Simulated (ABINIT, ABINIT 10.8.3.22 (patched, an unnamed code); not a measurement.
## How the form of the self-energy moves the gap of BaO (Fm-3m)

Aim: compare treatments of exchange, screening and correlation for the gap of BaO (Fm-3m).

Method: LDA and many-body steps on it, plane waves, in ABINIT 10.8.3.22 (patched build).

This is a report of a sequence of runs, with most program output left out.

The database entry behind the starting cell differs from later determinations by our own check (about 0.7 % short), so it need not match the best structure at ambient conditions.

### 1. Set-up

It takes space group Fm-3m (No. 225, cubic). Conventional cell: a = 5.500 Å, b = 5.500 Å, c = 5.500 Å, α = 90.00°, β = 90.00°, γ = 90.00°. Ba has 6 O at 2.75 Å nearest. Nearest to O lie 6 Ba at 2.75 Å. Farther neighbours and most contacts between anions are not listed.

The cell and positions come from the Crystallography Open Database and are kept as given unless a step says otherwise. Spin-orbit coupling is left out unless a step names it.

### 2. Empty states on the mesh, 4×4×4 mesh, 112 bands

This step: ABINIT 10.8.3.22 (patched build); DFT, LDA, plane waves, norm-conserving pseudopotentials.

The sums over transitions need many empty states on a uniform mesh; this step solves for them.

The input, run.abi:

```
acell 3*1.0 Angstrom
rprim 
  -0.000000000000 2.750000000000 2.750000000000
  2.750000000000 -0.000000000000 2.750000000000
  2.750000000000 2.750000000000 -0.000000000000
ntypat 2
znucl 56 8
natom 2
typat 1 2
xred 
  0.000000000000 0.000000000000 0.000000000000
  0.500000000000 0.500000000000 0.500000000000
pp_dirpath "pseudos"
pseudos "Ba.upf, O.upf"
ecut 36
ngkpt 4 4 4
nshiftk 1
shiftk 0 0 0
kptopt 1
chksymbreak 0
iscf -2
irdden 1
istwfk *1
nband 112
nbdbuf 10
tolwfr 1e-09
nstep 60
prtvol 0
indata_prefix "in"
outdata_prefix "out"
tmpdata_prefix "tmp"
```

Started as:

```bash
abinit run.abi > log
```

The job ended after 55 s (1 MPI rank of Arm Neoverse V1, shared host; peak memory 0.1 GiB).

This step gave:

| Quantity | Value |
| --- | --- |
| gap | 1.801 eV |
| k of the valence top | 0.5, 0.5, 0 |
| k of the conduction bottom | 0.5, 0.5, 0 |
| least direct gap | 1.801 eV |
| k points computed | 8 |
| lowest point of the top converged band, above the valence top | 86.8993 eV |

On this mesh the gap is 1.801 eV.

The density comes from a self-consistent run that is not shown.

### 3. Screening, 4×4×4 mesh, 46 bands, screening to 114.3 eV

The RPA dielectric matrix is built and inverted for each q.

This step: RPA screening on LDA, plane waves, norm-conserving pseudopotentials.

run.abi: that of step 2 with these lines changed.

```diff
@@ -20,10 +20,11 @@
 chksymbreak 0
-iscf -2
-irdden 1
 istwfk *1
-nband 112
-nbdbuf 10
-tolwfr 1e-09
-nstep 60
-prtvol 0
+occopt 1
+irdwfk 1
+optdriver 3
+nband 46
+ecuteps 4.2
+inclvkb 2
+awtr 1
+symchi 1
 indata_prefix "in"
```

Started as:

```bash
abinit run.abi > log
```

It took 18 s on 1 MPI rank; peak memory 0.2 GiB.

Numbers from this step:

```
ε∞ with local fields, on this mesh, along the program's q direction : 4.346
the same without local fields                                       : 4.821
plasma frequency                                                    : 23.03 eV
plane waves in the screening matrix                                 : 113
```

Local fields lower ε∞ by 10 %. On a Γ-centred mesh this coarse the value itself is usually too large, while a short band sum pulls it down.

### 4. G0W0, Godby-Needs plasmon pole

The self-energy is evaluated for the states that the input lists, and the levels follow from it, in one-shot runs by the linearised quasiparticle equation.

This step: G0W0 on LDA, plane waves, norm-conserving pseudopotentials.

run.abi: that of step 3 with these lines changed.

```diff
@@ -23,8 +23,17 @@
 irdwfk 1
-optdriver 3
+optdriver 4
 nband 46
+gwcalctyp 0
+ecutsigx 36
+symsigma 1
+nkptgw 2
+kptgw 
+  0.5000000000 0.5000000000 0.0000000000
+  0.0000000000 0.0000000000 0.0000000000
+bdgw 
+  6 10
+  6 12
 ecuteps 4.2
-inclvkb 2
-awtr 1
-symchi 1
+irdscr 1
+ppmodel 1
 indata_prefix "in"
```

Started as:

```bash
abinit run.abi > log
```

It took 7.3 s on 1 MPI rank; peak memory 0.21 GiB.

Numbers from this step:

- G0W0 gap on the points computed: 3.094 eV
- starting gap on the mesh: 1.801 eV
- k of the valence top: 0.5, 0.5, 0
- k of the conduction bottom: 0.5, 0.5, 0
- Z at the valence top: 0.775
- Z at the conduction bottom: 0.847
- least direct G0W0 gap on the computed points: 3.094 eV

The gap on the mesh goes from 1.80 eV to 3.09 eV, a correction of +1.29 eV.

### 5. G0W0, Engel-Farid plasmon pole

run.abi: that of step 4 with these lines changed.

```diff
@@ -37,3 +37,3 @@
 irdscr 1
-ppmodel 1
+ppmodel 4
 indata_prefix "in"
```

Started as:

```bash
abinit run.abi > log
```

It took 5 s on 1 MPI rank; peak memory 0.21 GiB.

Numbers from this step:

```yaml
g0w0_gap_on_the_points_computed: 3.041 eV
starting_gap_on_the_mesh: 1.801 eV
k_of_the_valence_top: 0.5, 0.5, 0
k_of_the_conduction_bottom: 0.5, 0.5, 0
z_at_the_valence_top: 0.784
z_at_the_conduction_bottom: 0.855
least_direct_g0w0_gap_on_the_computed_points: 3.041 eV
```

Against G0W0 in ABINIT (4×4×4 mesh, 46 bands, screening to 114.3 eV, Godby-Needs plasmon pole), the gap moves by −0.053 eV.

### 6. G0W0, von der Linden-Horsch plasmon pole

run.abi: that of step 5 with these lines changed.

```diff
@@ -37,3 +37,3 @@
 irdscr 1
-ppmodel 4
+ppmodel 3
 indata_prefix "in"
```

Started as:

```bash
abinit run.abi > log
```

It took 4.8 s on 1 MPI rank; peak memory 0.21 GiB.

Numbers from this step:

* G0W0 gap on the points computed: 2.982 eV
* starting gap on the mesh: 1.801 eV
* k of the valence top: 0.5, 0.5, 0
* k of the conduction bottom: 0.5, 0.5, 0
* least direct G0W0 gap on the computed points: 2.982 eV

Against G0W0 in ABINIT (4×4×4 mesh, 46 bands, screening to 114.3 eV, Godby-Needs plasmon pole), the gap moves by −0.112 eV.

### 7. One-shot COHSEX

This step: one-shot COHSEX on LDA, plane waves, norm-conserving pseudopotentials.

run.abi: that of step 6 with these lines changed.

```diff
@@ -25,3 +25,3 @@
 nband 46
-gwcalctyp 0
+gwcalctyp 7
 ecutsigx 36
@@ -37,3 +37,2 @@
 irdscr 1
-ppmodel 3
 indata_prefix "in"
```

Started as:

```bash
abinit run.abi > log
```

The job ended after 3.2 s (1 MPI rank; peak memory 0.19 GiB).

Numbers from this step:

| Property | Result |
| --- | --- |
| quasiparticle gap on the points computed | 4.097 eV |
| starting gap on the mesh | 1.801 eV |
| k of the valence top | 0.5, 0.5, 0 |
| k of the conduction bottom | 0.5, 0.5, 0 |
| least direct quasiparticle gap on the computed points | 4.097 eV |

Against G0W0 in ABINIT (4×4×4 mesh, 46 bands, screening to 114.3 eV, Godby-Needs plasmon pole), the gap moves by +1.003 eV.

### 8. One-shot Hartree-Fock

This step: one-shot Hartree-Fock on LDA, plane waves, norm-conserving pseudopotentials.

run.abi: that of step 7 with these lines changed.

```diff
@@ -24,4 +24,4 @@
 optdriver 4
-nband 46
-gwcalctyp 7
+nband 12
+gwcalctyp 5
 ecutsigx 36
@@ -35,4 +35,4 @@
   6 12
-ecuteps 4.2
-irdscr 1
+ixc_sigma 40
+fftgw 31
 indata_prefix "in"
```

Started as:

```bash
abinit run.abi > log
```

The job ended after 2.9 s (1 MPI rank; peak memory 0.18 GiB).

Numbers from this step:

| Item | Value |
| --- | --- |
| quasiparticle gap on the points computed | 11.28 eV |
| starting gap on the mesh | 1.801 eV |
| k of the valence top | 0.5, 0.5, 0 |
| k of the conduction bottom | 0.5, 0.5, 0 |
| least direct quasiparticle gap on the computed points | 11.28 eV |

Against G0W0 in ABINIT (4×4×4 mesh, 46 bands, screening to 114.3 eV, Godby-Needs plasmon pole), the gap moves by +8.184 eV.

### 9. Screening, 4×4×4 mesh, 46 bands, screening to 114.3 eV

This step: RPA screening on LDA, plane waves, norm-conserving pseudopotentials.

run.abi: that of step 8 with these lines changed.

```diff
@@ -23,16 +23,14 @@
 irdwfk 1
-optdriver 4
-nband 12
-gwcalctyp 5
-ecutsigx 36
-symsigma 1
-nkptgw 2
-kptgw 
-  0.5000000000 0.5000000000 0.0000000000
-  0.0000000000 0.0000000000 0.0000000000
-bdgw 
-  6 10
-  6 12
-ixc_sigma 40
-fftgw 31
+optdriver 3
+nband 46
+ecuteps 4.2
+inclvkb 2
+awtr 1
+symchi 1
+gwcalctyp 2
+nfreqre 16
+freqremax 40 eV
+nfreqim 8
+spmeth 1
+nomegasf 120
 indata_prefix "in"
```

Started as:

```bash
abinit run.abi > log
```

The job ended after 24 s (1 MPI rank; peak memory 0.23 GiB).

Numbers from this step:

```
ε∞ with local fields, on this mesh, along the program's q direction : 4.366
the same without local fields                                       : 4.843
plasma frequency                                                    : 23.03 eV
plane waves in the screening matrix                                 : 113
```

### 10. G0W0, contour deformation

This step: G0W0 on LDA, plane waves, norm-conserving pseudopotentials.

run.abi: that of step 9 with these lines changed.

```diff
@@ -23,14 +23,16 @@
 irdwfk 1
-optdriver 3
+optdriver 4
 nband 46
+gwcalctyp 2
+ecutsigx 36
+symsigma 1
+nkptgw 2
+kptgw 
+  0.5000000000 0.5000000000 0.0000000000
+  0.0000000000 0.0000000000 0.0000000000
+bdgw 
+  6 10
+  6 12
 ecuteps 4.2
-inclvkb 2
-awtr 1
-symchi 1
-gwcalctyp 2
-nfreqre 16
-freqremax 40 eV
-nfreqim 8
-spmeth 1
-nomegasf 120
+irdscr 1
 indata_prefix "in"
```

Started as:

```bash
abinit run.abi > log
```

The job ended after 5.6 s (1 MPI rank; peak memory 0.24 GiB).

This step gave:

- G0W0 gap on the points computed: 3.108 eV
- starting gap on the mesh: 1.801 eV
- k of the valence top: 0.5, 0.5, 0
- k of the conduction bottom: 0.5, 0.5, 0
- least direct G0W0 gap on the computed points: 3.108 eV

Against G0W0 in ABINIT (4×4×4 mesh, 46 bands, screening to 114.3 eV, Godby-Needs plasmon pole), the gap moves by +0.014 eV.

### 11. The runs together

Times are wall times on 1 MPI rank of Arm Neoverse V1, shared host, good to a factor of about two. A run's time includes the screening step that it read.

```
                                     run   mesh  bands  screening cutoff (eV)  DFT gap (eV)  gap on the mesh (eV)  direct (eV)  ε∞ used   time
          G0W0, Godby-Needs plasmon pole  4×4×4     46                  114.3         1.801                 3.094        3.094     4.35   25 s
          G0W0, Engel-Farid plasmon pole  4×4×4     46                  114.3         1.801                 3.041        3.041     4.35   23 s
G0W0, von der Linden-Horsch plasmon pole  4×4×4     46                  114.3         1.801                 2.982        2.982     4.35   23 s
                         one-shot COHSEX  4×4×4     46                  114.3         1.801                 4.097        4.097     4.35   21 s
                   one-shot Hartree-Fock  4×4×4      -                      -         1.801                11.278       11.278        -  2.9 s
               G0W0, contour deformation  4×4×4     46                  114.3         1.801                 3.108        3.108     4.37   29 s
```

### 12. Outcome

```yaml
g0w0_godby_needs_plasmon_pole: 3.094 eV
g0w0_engel_farid_plasmon_pole: 3.041 eV
g0w0_von_der_linden_horsch_plasmon_pole: 2.982 eV
one_shot_cohsex: 4.097 eV
one_shot_hartree_fock: 11.278 eV
g0w0_contour_deformation: 3.108 eV
known_limits: not at the basis limit; no spin-orbit coupling; coarse k mesh
```

**Reading.** G0W0, Engel-Farid plasmon pole: −0.053 eV against G0W0, Godby-Needs plasmon pole. G0W0, von der Linden-Horsch plasmon pole: −0.112 eV against G0W0, Godby-Needs plasmon pole. One-shot COHSEX: +1.003 eV against G0W0, Godby-Needs plasmon pole. One-shot Hartree-Fock: +8.184 eV against G0W0, Godby-Needs plasmon pole. G0W0, contour deformation: +0.014 eV against G0W0, Godby-Needs plasmon pole. Bare exchange alone opens the gap to 11.28 eV; against G0W0, correlation takes back 8.18 eV. Static COHSEX lies above G0W0: it lacks the factor Z and overstates the Coulomb hole of the filled states. Bands and cutoff are finite, so the gap is not at the basis limit. The miss can reach some tenths of an eV and take either sign; the mesh is an error of its own. In the G0W0 runs levels were corrected at 2 k points alone, so a gap called «on the mesh» is the least over those, and an edge elsewhere would be missed. The 4×4×4 mesh is coarse for this cell, which bears on the long-range parts of exchange and screening. The many-body steps are scalar-relativistic: spin-orbit coupling is not in them.

[Paths, hosts, dates, memory and timing lines, banners, echoed tables and standing remarks are left out of the program output.]

[Logs are printed without paths, hosts, clocks, repeated set-up lines and the standing remarks that a program may print on its own settings, such as how far it seeks lower states.]

[Runs of the session that timed out or met a known fault of the program may be left out.]

[Hosts, paths, dates, database ids (printed as entryN), source tags and the programs' standing remarks are cut or masked in the printed files.]

[G0W0 gaps are taken among the corrected bands and points alone; a level outside them can change the order at an edge.]

[Where the unnamed code stands beside ABINIT at settings called matched, ABINIT's density can come from a denser mesh and the files from another edition; pairs whose starting gaps differed by over 0.03 eV were left out, so agreement reads better than it is.]
